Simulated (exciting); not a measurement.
# Cl L₂,₃-edge absorption of PbClF (Matlockite), all-electron BSE, part 2 of 2

How far do the exchange and direct terms reshape the Cl L₂,₃ edge of PbClF (Matlockite)?

exciting sodium; X-ray absorption, core-level Bethe-Salpeter equation, exchange and statically screened direct term, Tamm-Dancoff, all-electron LAPW+lo LDA.

So far. Step 5 (Independent particles): Maxima (height): 8.2 eV (0.49), 10.1 eV (0.65), 12.9 eV (0.85), 14.8 eV (1.06) and 16.5 eV (1.01). Against the singlet run the r.m.s. difference is 42 %. Moving the earlier curve by +3.2 eV leaves 16 %. The highest maximum lies at 14.8 eV (1.06), against 13.7 eV (1.00). Step 6 (Exchange alone): Maxima (height): 8.2 eV (0.46), 10.1 eV (0.61), 13.0 eV (0.81), 14.9 eV (1.04) and 16.6 eV (1.01). Against the independent-particle run the r.m.s. difference is 4 %.

### 7. Another input

In this try the input is made faulty on purpose, to show what that does.

File input.xml:

```
<input>
  <title>PbClF</title>
  <structure speciespath="." autormt="false" epslat="1.0e-5">
    <crystal>
      <basevect>7.7592154663 0.0000000000 0.0000000000</basevect>
      <basevect>0.0000000000 7.7592154663 0.0000000000</basevect>
      <basevect>0.0000000000 0.0000000000 13.6627198785</basevect>
    </crystal>
    <species speciesfile="Pb.xml" rmt="2.300">
      <atom coord="0.5000000000 0.0000000000 0.8000000000"/>
      <atom coord="0.0000000000 0.5000000000 0.2000000000"/>
    </species>
    <species speciesfile="Cl.xml" rmt="2.300">
      <atom coord="0.5000000000 0.0000000000 0.3500000000"/>
      <atom coord="0.0000000000 0.5000000000 0.6500000000"/>
    </species>
    <species speciesfile="F.xml" rmt="2.300">
      <atom coord="0.5000000000 0.5000000000 0.0000000000"/>
      <atom coord="0.0000000000 0.0000000000 0.0000000000"/>
    </species>
  </structure>
  <groundstate do="skip" xctype="LDA_PW" ngridk="4 4 2" rgkmax="7" gmaxvr="14" nempty="8" swidth="0.001" maxscl="100" epsengy="1e-5"/>
  <xs xstype="BSE" ngridk="2 2 1" ngridq="2 2 1" vkloff="0 0 0" rgkmax="7" nempty="45" gqmax="3" lmaxapwwf="5" lmaxemat="3" broad="0.01654" tevout="true">
    <energywindow intv="6.375 8.054" points="456"/>
    <screening screentype="full" nempty="74"/>
    <BSE xas="true" xasspecies="2" xasatom="1" xasedge="L23" bsetype="singlet" nstlxas="1 41"/>
    <qpointset>
      <qpoint>0 0 0</qpoint>
    </qpointset>
    <plan>
      <doonly task="xsgeneigvec"/>
      <doonly task="writepmatxs"/>
      <doonly task="scrgeneigvec"/>
      <doonly task="scrwritepmat"/>
      <doonly task="screen"/>
      <doonly task="scrcoulint"/>
    </plan>
  </xs>
</input>
```

File input.xml for the exchange start (cutoff and plan only):

```
  gqmax="2.5"
  <plan>
    <doonly task="exccoulint"/>
  </plan>
```

File input.xml for the last start (plan only):

```
  <plan>
    <doonly task="bse"/>
  </plan>
```

The run is started by

```sh
OMP_NUM_THREADS=1 mpirun -n 4 exciting
OMP_NUM_THREADS=1 mpirun -n 4 exciting
OMP_NUM_THREADS=4 exciting
```

Numbers of over 12 decimals in the logs are rounded to 6 here.

The log of the run:

```text
| EXCITING SODIUM started for task xsgeneigvec ( 301)                          =
One-shot GS runs for BSE calculations
One-shot GS runs for k+qmt/2 grids
Info(xsgeneigvec): Generating eigenvectors for Q-point      1
Info(xsgeneigvec): Generation of eigenvectors finished
| EXCITING SODIUM started for task writepmatxs ( 320)                          =
Info(writepmatxs): Momentum matrix elements finished
| EXCITING SODIUM started for task scrgeneigvec ( 401)                         =
One-shot GS runs for BSE calculations
One-shot GS runs for k+qmt/2 grids
[...]
Info(setup_bse_block): Setting up RR part of hamiltonian
Info(setup_bse_block): Singlet spin state
Info(bse): Diagonalizing RR Hamiltonian (TDA)
Info(bse): Invoking Lapack routine ZHEEVR
       984 eigen solutions found in the interval:
         i1=       1 i2=     984
Info(bse): Writing excition energies and oscillator strengths to text file.
Info(makespectrum_dist): Making spectrum using formula for coupling with time reversed AR basis.
Info(makespectrum_dist): Using formalism for vanishing momentum transfer.
Info(writederived): Writing quantities derived from the macroscopic dielectric function.
Info(bselauncher): Spectrum finished for iqmt=  1
Info(bselauncher): All done for BSE type singlet
```

It took 6.1 min on 4 MPI ranks of Intel Xeon at 2.70GHz, shared host.

The input has a fault: a coarse mesh through the zone centre samples only symmetric points. In all it changes the k mesh from 3×3×2 to 2×2×1 and mesh offset from shifted to 0 0 0. Against the singlet run the r.m.s. difference is 17 %. The highest maximum lies at 9.6 eV (1.09), against 13.7 eV (1.00). The first bright state moves from -0.17 to -0.35 eV. The lowest bare transition of this run lies at 0.97 eV, against 0.59. A coarse mesh samples few band energies, and it inflates the long-range part of the attraction. Symmetric points repeat the same band energies.

| E (eV) | first run | this run |
| --- | --- | --- |
| -2.0 | 0.02 | 0.02 |
| -1.0 | 0.05 | 0.05 |
| 0.0 | 0.16 | 0.13 |
| 1.0 | 0.15 | 0.17 |
| 2.0 | 0.17 | 0.15 |
| 3.0 | 0.15 | 0.17 |
| 4.0 | 0.21 | 0.16 |
| 5.0 | 0.53 | 0.55 |
| 6.0 | 0.59 | 0.57 |
| 7.0 | 0.87 | 0.76 |
| 8.0 | 0.81 | 0.72 |
| 9.0 | 0.93 | 1.00 |
| 10.0 | 0.87 | 0.94 |
| 11.0 | 0.87 | 0.98 |
| 12.0 | 0.90 | 0.73 |
| 13.0 | 0.89 | 0.87 |
| 14.0 | 0.92 | 0.66 |
| 15.0 | 0.79 | 0.83 |
| 16.0 | 0.68 | 0.76 |
| 17.0 | 0.64 | 0.71 |
| 18.0 | 0.64 | 0.68 |

### 8. The levels of theory side by side

```
  level  curve passes 0.15 (eV)  highest maximum (eV)  its height
     IP                     6.0                  14.8        1.06
    RPA                     6.0                  14.9        1.04
singlet                    -0.2                  13.7        1.00
```

```csv
E (eV),IP,RPA,singlet
-2.0,0.01,0.01,0.02
-1.0,0.01,0.01,0.05
0.0,0.02,0.02,0.16
1.0,0.07,0.07,0.15
2.0,0.09,0.09,0.17
3.0,0.12,0.11,0.15
4.0,0.08,0.08,0.21
5.0,0.09,0.08,0.53
6.0,0.16,0.15,0.59
7.0,0.24,0.22,0.87
8.0,0.48,0.44,0.81
9.0,0.45,0.42,0.93
10.0,0.65,0.60,0.87
11.0,0.66,0.62,0.87
12.0,0.73,0.69,0.90
13.0,0.84,0.81,0.89
14.0,0.83,0.79,0.92
15.0,1.04,1.02,0.79
16.0,0.97,0.96,0.68
17.0,0.95,0.96,0.64
18.0,0.89,0.91,0.64
```

### 9. Results

```json
{
 "absorber and edge": "Cl L₂,₃, atom 3",
 "surroundings": "4 Pb at 3.10 Å, 1 Pb at 3.25 Å and 4 F at 3.26 Å (9-fold, site symmetry 4mm)",
 "first bright state": "-0.17 eV from the Kohn–Sham onset, on this mesh",
 "highest maximum": "13.7 eV",
 "cost of the BSE run": "31 min on 4 MPI ranks of Intel Xeon at 2.70GHz, shared host; the last task ran on as many threads"
}
```

**Reading.** Is a core exciton bound? Undecided on this mesh: the first bright state (over 5 % of the brightest) lies at -0.17 eV from the Kohn–Sham onset and at -0.76 eV from the lowest bare transition of its own mesh. Exchange alone changes the independent-particle spectrum by 4 % r.m.s. Binding energies aren't converged on 18 k points, and fine structure above the first lines is partly noise of the mesh. The kernel cutoff is low for a compact core orbital, so the effect of exchange is a lower bound. The zero comes from the unshifted 4×4×2 ground-state mesh; it is exact only where the band minimum lies on that mesh. The conduction states carry no spin here, so the exchange coupling to the spinor core hole is only partly held. The Kohn–Sham onset, 185 eV, is no photon energy: the scale needs a rigid shift. No quasiparticle correction widens the gap or stretches the bands. Vibrations and energy-dependent lifetimes are left out. The structure is a published determination, not relaxed.

[Banner, clock and machine lines of the logs are left out without a mark of their own.]

[Logs are printed without paths, hosts, clocks, repeated set-up lines and the standing remarks that a program may print on its own settings, such as how far it seeks lower states.]

[Hosts, paths, dates, database ids (printed as entryN), source tags and the programs' standing remarks are cut or masked in the printed files.]
